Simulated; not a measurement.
# Lattice dynamics of EuSe (Fm-3m), part 3 of 3

How does EuSe (Fm-3m) vibrate, and is this structure a minimum?

DFT PBEsol+U, scalar-relativistic, plane waves, PAW.

So far. Step 8 (Tight relaxation): The forces vanish by symmetry and the pressure is -0.008 GPa, within the tolerances set. The cell now holds 28.45 Å³/atom. Step 9 (Zone-centre response): Before it was imposed, the acoustic sum rule was missed by 6.3e-5 eV/Å² and the charge sum rule by 9.2e-4 e. Small misses are needed for a sound result but don't prove that mesh and cutoff are converged. The lowest optical mode is real, 124 cm⁻¹. The relaxed cell has a = 6.105 Å (conventional setting).

### Step 10. Response at finite wavevector

Stability and thermal properties need the whole zone. Linear response on a 4×4×4 q mesh gives force constants as far as a supercell of that size would, and the tensors from the zone-centre run are typed in so that the long-range dipole term is interpolated apart.

Contents of input.yaml:

```yaml
crystal:
  lattice:
    - [0.0, 3.0526493535, 3.0526493535]
    - [3.0526493535, 0.0, 3.0526493535]
    - [3.0526493535, 3.0526493535, 0.0]
  atoms:
    - { symbol: Eu, position: [0.0, 0.0, 0.0], spin: 7.56 }
    - { symbol: Se, position: [0.5, 0.5, 0.5] }
kpoints:
  mp_grid: { grid: [8, 8, 8] }
hamiltonian:
  xc: pbesol
  hubbard: { sites: [{ species: Eu, l: f, u_eff: 6.0 }] }
scf:
  occupations: { method: gaussian, width: 0.02 }
  convergence: { dr2_threshold: 1.0e-10 }
output:
  eigenvalues: true
  populations: true
magnetization:
  spin_polarized: true
phonons:
  method: dfpt
  qmesh: [4, 4, 4]
  temperatures: { t_max: 1000, t_step: 50 }
  qpath:
    path:
      - [[0.0, 0.0, 0.0], [0.5, 0.0, 0.5], [0.625, 0.25, 0.625]]
      - [[0.375, 0.375, 0.75], [0.0, 0.0, 0.0], [0.5, 0.5, 0.5], [0.5, 0.25, 0.75], [0.5, 0.0, 0.5]]
    npoints: 10
  non_analytic_term:
    high_frequency_dielectric_tensor: [[7.4441, 0.0, 0.0], [0.0, 7.4441, 0.0], [0.0, 0.0, 7.4441]]
    born_effective_charges:
      - { species: Eu, tensor: [[2.5944, 0.0, 0.0], [0.0, 2.5944, 0.0], [0.0, 0.0, 2.5944]] }
      - { species: Se, tensor: [[-2.5944, 0.0, 0.0], [0.0, -2.5944, 0.0], [0.0, 0.0, -2.5944]] }
    source: "zone-centre run at this cell"
```

On the command line:

```console
$ dft run input.yaml --threads 4 --pin off --max-ram 14336MiB --backend cpu --events-out ev --progress --plain --runs-dir out
```

Numbers of over 12 decimals in the logs are rounded to 6 here.

The log of the run:

```text
[...]
Crystal: 2 atoms, lattice volume = 56.893 Å³
Basis set: ecut = 420 eV, 1139 PW (Γ), exchange–correlation on 60×60×60 points (8 copies of the dense FFT grid, shifted against one another)
Bands: 27, of which v1, the nominal top of the filled ones, is band 17 counted from 1 (16 counted from 0)
Symmetry: 48 space group operations
[...]
k-points: 29 of 512
[...]
SCF 1 converged in 6 iterations: F = -14092.493673 eV  dr2 = 4.71e-12
[...]
Bands: 25, of which v1, the nominal top of the filled ones, is band 17 counted from 1 (16 counted from 0)
k-points: 59 of 512 (irreducible under 8 space group operations, time reversal used)
[...]
SCF iter   3: F=-14092.493673 eV  HF=-14092.493673 eV  |F-HF|=3.64e-11  |Δ(HF+E_count)|=  9.09e-12  Δρ=2.11e-7 (↑1.94e-7 ↓2.11e-7)  dr2=9.91e-12  dr2_m=1.99e-11  M=7.000 μB ∫|m|=7.142 μB  ethr=1.00e-12  ⟨swp⟩=4.9  Hψ=12607  notcnv=0
SCF 2 converged in 3 iterations: F = -14092.493673 eV  dr2 = 9.91e-12
[...]
DFPT response loops at q = (0, 0, 0) (fractional): preconditioner auto → none (the input reference at scf.mixing.eps_inf says where Resta's filter doesn't serve); β = 0.30; Anderson in place of MSR1
[...]
SCF converged after 3 iterations
Magnetization: 7.0000 μB (20.0000 up, 13.0000 down)
Absolute magnetization: 7.1371 μB (∫|ρ↑−ρ↓|, with the PAW one-centre terms)
[...]
Per-site moments (μB) at R_I (Å): [(6.876562, 1.259218), (-0.065928, 1.259218)]
Free energy (F): -14092.493673 eV
[...]
Internal energy: -14092.493673 eV  (E = F + TS)
E sigma→0 (E₀):  -14092.493673 eV
Fermi energy:    10.006268 eV
[...]
--- Band table (eV; the first three rows and the last of 118) ---
  k-point 0 ↑: bands = [... 13 lower, 8.3601, 8.5451, 8.5451, 8.5451, 9.7723, 9.7723, 9.7723, 11.6606, ... 4 higher]
  k-point 1 ↑: bands = [... 13 lower, 8.3719, 8.5236, 8.5236, 8.5459, 9.2161, 9.4345, 9.4345, 12.0433, ... 4 higher]
  k-point 2 ↑: bands = [... 13 lower, 8.3957, 8.4760, 8.4760, 8.5477, 8.7455, 8.9128, 8.9128, 12.3544, ... 4 higher]
  k-point 58 ↓: bands = [... 13 lower, 13.3923, 13.3923, 15.0847, 15.8027, 16.7945, 18.7545, 18.7545, 19.0324, ... 4 higher]
Occupation matrices written to <dir>
--- Phonons (Γ-DFPT): 2 representative perturbations + reference (Σ response iterations 18) ---
  ASR residual: 6.326e-5 → 0.000e0 eV/Å²; symmetrization residual: 1.832e-11 eV/Å²
  ASR residual per site (eV/Å²): 6.33e-5 4.00e-5
  Γ frequencies (cm⁻¹): 0.00 0.00 0.00 124.43 124.43 124.43
--- Phonons (arbitrary-q DFPT): 8 irreducible q on the 4×4×4 mesh ---
  q = [0.0000, 0.0000, 0.0000] (star 1, of the zone-centre solve; hermiticity 6.00e-13, symmetrization 6.19e-12): -0.00 -0.00 0.00 124.43 124.43 124.43
  q = [0.0000, 0.0000, 0.2500] (star 8, 2 solved perturbations in 288 linear systems a pass and spin channel, the states on 120 of 512 k-point pairs; hermiticity 1.24e-9, symmetrization 2.56e-12): 54.14 54.14 76.94 125.87 125.87 169.12
[...]
sum rule: each row above includes the acoustic sum rule's correction from the zone centre's row sums; it moved no ω² by more than (0.37 cm⁻¹)²
  mesh force constants: q→R imaginary residual 3.91e-18; ASR residual 6.326e-5 → 0.000e0 eV/Å²; symmetrization residual 2.665e-15 eV/Å²
  interpolated dispersion: 63 rows × 6 modes
  density of states and harmonic sums: on the 20×20×20 q-mesh, interpolated from the force constants of a 4×4×4 supercell (with the dipole–dipole term of supplied tensors)
  largest difference from the sums on the solved wave vectors: F 1.36e-2 eV, S 1.77e-5 and C_V 4.00e-6 eV/K
  zero-point energy: 0.039501 eV/cell   skipped modes (ω ≤ 0): 3   left out of the sums: 6.25e-5 of the cell's modes: C_V's classical limit lies that fraction below 3 k_B per atom; for a crystal, a wire or a layer, F and S can be off by more, and a phonons.interpolated_qmesh denser along its periods is the remedy for the sampling
--- Löwdin populations: 2 sites ---
  site symbol       q [e]    m [muB]
     0     Eu     16.7438     7.0854
     1     Se     16.2287    -0.0911
  spilling = 0.000833 (of n_electrons = 33.000000)
```

Elapsed: 6.1 min, on 4 threads of Arm Neoverse V2, shared host; peak memory 3.6 GiB; 22 min of CPU time.

This step gave:

```
lowest frequency on the path                            : 0 cm⁻¹
highest frequency on the path or at a solved wavevector : 174.7 cm⁻¹
mean frequency                                          : 106.2 cm⁻¹
Debye temperature (second moment)                       : 207 K
logarithmic mean frequency                              : 99.9 cm⁻¹
lowest mode on the q mesh (acoustic modes at Γ apart)   : 41.93 cm⁻¹
zero-point energy per atom                              : 19.75 meV
heat capacity at 300 K                                  : 24.36 J/(mol atoms K)
vibrational entropy at 300 K                            : 43.60 J/(mol atoms K)
```

Frequencies (cm⁻¹) solved at each irreducible wavevector; negative means imaginary. Frequencies by wavevector, by row:

```tsv
q in reciprocal lattice units	star	mode 1	mode 2	mode 3	mode 4	mode 5	mode 6
0 0 0	1	0	0	0	124.4	124.4	124.4
0 0 0.25	8	54.1	54.1	76.9	125.9	125.9	169.1
0 0 -0.5	4	79.4	79.4	122.5	122.5	126.6	148.6
0 0.25 0.25	6	41.9	41.9	94.1	129.2	129.2	149.4
0 0.25 -0.5	24	69.2	78.6	97.7	127	134.1	145.2
0 0.25 -0.25	12	61.5	78.9	109.3	122.7	135.8	147
0 -0.5 -0.5	3	57.9	57.9	85.8	129.7	129.7	142.2
0.25 -0.5 -0.25	6	74.5	74.5	95.8	130.2	138.5	138.5
```

Interpolated from a 4×4×4 q mesh, with the LO-TO term (at Γ the limit along the path; where Γ stands inside the path, tables give the limit on arrival). The phonon branches at the labelled points (cm⁻¹):

```tsv
point	branch 1	branch 2	branch 3	branch 4	branch 5	branch 6
Γ	0	0	0	124	124	175
halfway	42	42	94	129	129	149
X	58	58	86	130	130	142
halfway	62	68	84	129	134	142
U	72	80	89	126	140	140
jump to K	72	80	89	126	140	140
halfway	49	68	92	123	133	159
Γ	0	0	0	124	124	175
halfway	54	54	77	126	126	169
L	79	79	122	122	127	149
halfway	78	78	108	125	134	146
W	74	74	96	130	138	138
halfway	64	77	83	132	134	141
X	58	58	86	130	130	142
```

The phonon branches as a text plot (rows in cm⁻¹):

```
    171 |***                      ***********
    164 |   *                    *           **
    157 |    **                 *              *
    149 |      *               *                ******
    142 |       ***************                       ***********
    135 |              **   *****                    ***** ****
    127 |*******************     *************** ***********   **
    120 |                   *****               *****
    113 |                   ***                *    **
    106 |                      *              *       **
     98 |       **         *                            ****
     91 |      *  ***     *     *            *              *
     84 |    **      *****  *                               *****
     76 |               * ** *** *          *  *************
     69 |              **** *   *             *            ****
     62 |   *         **     **   **       * *                ***
     55 |        *****         * *          *                   *
     47 |  *    *               * **      **
     40 |      *                 *  *
     33 |   ***                   ***    **
     25 | *                         *    *
     18 |  *                         *  *
     11 | *                          *  *
      4 |*                            **
         Γ           X  U|K            Γ         L        W     X
```

Tetrahedra on a 20×20×20 mesh, mean over bins of 2 cm-1. Interpolated from a 4×4×4 q mesh. Table of phonon density of states by wavenumber; read off at these points:

wavenumber (cm⁻¹), phonon density of states (1/cm⁻¹/cell) and a bar:
```
      1.0      0.000 
      5.0      0.000 
     11.0      0.000 
     15.0      0.001 
     19.0      0.001 
     25.0      0.003 
     29.0      0.004 #
     33.0      0.006 #
     39.0      0.009 #
     43.0      0.013 ##
     49.0      0.019 ###
     53.0      0.025 ####
     57.0      0.035 #####
     63.0      0.048 #######
     67.0      0.054 ########
     71.0      0.062 ##########
     77.0      0.083 #############
     79.0      0.166 ##########################
     81.0      0.053 ########
     85.0      0.019 ###
     91.0      0.021 ###
     95.0      0.030 #####
     99.0      0.043 #######
    101.0      0.052 ########
    105.0      0.030 #####
    109.0      0.026 ####
    113.0      0.015 ##
    119.0      0.004 #
    123.0      0.076 ############
    127.0      0.167 ##########################
    129.0      0.192 ##############################
    133.0      0.086 #############
    137.0      0.072 ###########
    141.0      0.117 ##################
    143.0      0.065 ##########
    147.0      0.046 #######
    151.0      0.026 ####
    157.0      0.016 ###
    161.0      0.013 ##
    165.0      0.011 ##
    171.0      0.008 #
    175.0      0.000
```

The partial phonon density of states has structure finer than the step of the table below, so its rows give means over 10 cm⁻¹, whole bins alone (the curve runs from -10 to 190 cm⁻¹). Peaks (cm⁻¹: height): Eu 79.2: 0.0964, 99.3: 0.0377, 129.4: 0.0358; Se 126.9: 0.135.

Phonopy on the run's constants, 17x17x17 mesh, Gaussian sigma 2.0 cm-1. Interpolated from a 4×4×4 q mesh. Partial phonon density of states against wavenumber; means over each step; values in 1/cm⁻¹/cell:

```tsv
wavenumber (cm⁻¹)	Eu	Se
0	3.9e-5	2.0e-5
10	2.9e-4	1.5e-4
20	0.00117	5.8e-4
30	0.00310	0.00145
40	0.00728	0.00311
50	0.0155	0.00589
60	0.0313	0.0102
70	0.0496	0.0111
80	0.0649	0.00769
90	0.0177	0.00415
100	0.0319	0.00598
110	0.0181	0.00450
120	0.00746	0.0347
130	0.0290	0.105
140	0.0121	0.0597
150	0.00443	0.0295
160	0.00373	0.0108
170	0.00247	0.00540
180	1.1e-4	2.3e-4
```

Second derivatives of the energy by pair, one row for each kind of neighbour of each atom listed. Each entry sums the pair over the periodic images of the supercell that the q mesh stands for, and in a polar crystal it holds the long-range dipole part too. Force constants by pair, by row:

```tsv
atom	neighbour	distance (Å)	third of the trace (eV/Å²)	along the pair's line (eV/Å²)
Eu1	itself	0	4.83	–
Eu1	Se	3.053	-0.6321	-1.33
Eu1	Eu	4.317	-0.0608	-0.6042
Eu1	Se	5.287	-0.0133	0.108
Eu1	Eu	6.105	-0.095	-0.3053
Eu1	Se	6.826	0.0241	0.1229
Eu1	Eu	7.477	-0.0072	-0.0551
Se2	itself	0	4.679	–
Se2	Eu	3.053	-0.6321	-1.33
Se2	Se	4.317	-0.0455	-0.3303
Se2	Eu	5.287	-0.0133	0.108
Se2	Se	6.105	-0.0921	-0.2797
Se2	Eu	6.826	0.0241	0.1229
Se2	Se	7.477	-0.0061	-0.046
```

Harmonic thermodynamic functions per atom, from the density of states. Interpolated from a 4×4×4 q mesh. Thermodynamic functions, by row:

```tsv
T (K)	F_vib (meV/atom)	S (J/mol-atom/K)	C_V (J/mol-atom/K)
0	19.75	0	0
50	18.68	6.721	12.44
100	12.07	18.37	20.38
200	-15.72	33.84	23.66
300	-56.17	43.6	24.36
400	-105.2	50.64	24.61
500	-160.6	56.15	24.73
600	-221.2	60.66	24.79
700	-286.1	64.49	24.83
800	-354.7	67.81	24.86
900	-426.6	70.74	24.88
1000	-501.2	73.36	24.89
```

Harmonic mean-square displacement, third of the trace. Interpolated from a 4×4×4 q mesh. Mean square displacements, by row:

```tsv
T (K)	Eu1 U_eq (Å²)	Se2 U_eq (Å²)
0	0.00142	0.0019
100	0.00321	0.00339
300	0.00894	0.00888
600	0.01775	0.01751
```

Symmetry leaves 8 wavevectors to solve. The lowest mode among them, the acoustic zeros apart, lies at q = (0, 0.25, 0.25) and is real, 41.9 cm⁻¹.

### Step 11. Outcome

```json
{"space group after relaxation (within 0.01 Å)": "Fm-3m", "volume per atom": "28.4 Å³", "gap on the k-mesh": "0.468 eV", "highest optical mode at the zone centre (no LO-TO term)": "124 cm⁻¹", "top of the zone-centre spectrum with the field": "175 cm⁻¹", "lowest optical zone-centre mode": "124 cm⁻¹", "mean high-frequency dielectric constant": "7.44", "mean static dielectric constant": "14.7", "largest Born charge (third of the trace)": "2.59 e", "lowest mode on the q mesh (acoustic modes at Γ apart)": "41.9 cm⁻¹", "highest frequency on the path or at a solved wavevector": "175 cm⁻¹", "zero-point energy per atom": "19.8 meV", "heat capacity at 300 K": "24.4 J/(mol atoms K)", "vibrational entropy at 300 K": "43.6 J/(mol atoms K)", "Debye temperature (second moment)": "207 K", "imaginary modes on the 4×4×4 q mesh": "none", "net magnetic moment of the cell as run": "7 μB"}
```

The structure is a minimum as far as tested: no mode is imaginary at the 8 irreducible wavevectors of the 4×4×4 mesh, and the softest away from the acoustic zeros lies at 42 cm⁻¹. Without the field, the optical modes at Γ form one degenerate level at 124 cm⁻¹. The highest mode in this list at Γ, 124.4 cm⁻¹, has its largest share on Se (66 % of the kinetic energy). With the macroscopic field of the longitudinal modes the top of the zone-centre spectrum lies at 175 cm⁻¹, against 124 cm⁻¹ without it. Lattice motion raises the mean dielectric constant from 7.444 to 14.68. The strongest infrared line is at 124 cm⁻¹. With the field response the log warns that the k mesh is coarse for the force constants too, so the frequencies may not be converged. The magnetic state is the one that the run reached from its starting moments; a lower one was not ruled out. Spin-orbit coupling is left out, which can matter for the heavy elements here. These are harmonic frequencies at zero temperature: anharmonic shifts, linewidths and thermal expansion are left out.

[Logs are printed without paths, hosts, clocks, repeated set-up lines and the standing remarks that a program may print on its own settings, such as how far it seeks lower states.]

[Hosts, paths, dates, database ids (printed as entryN), source tags and the programs' standing remarks are cut or masked in the printed files.]
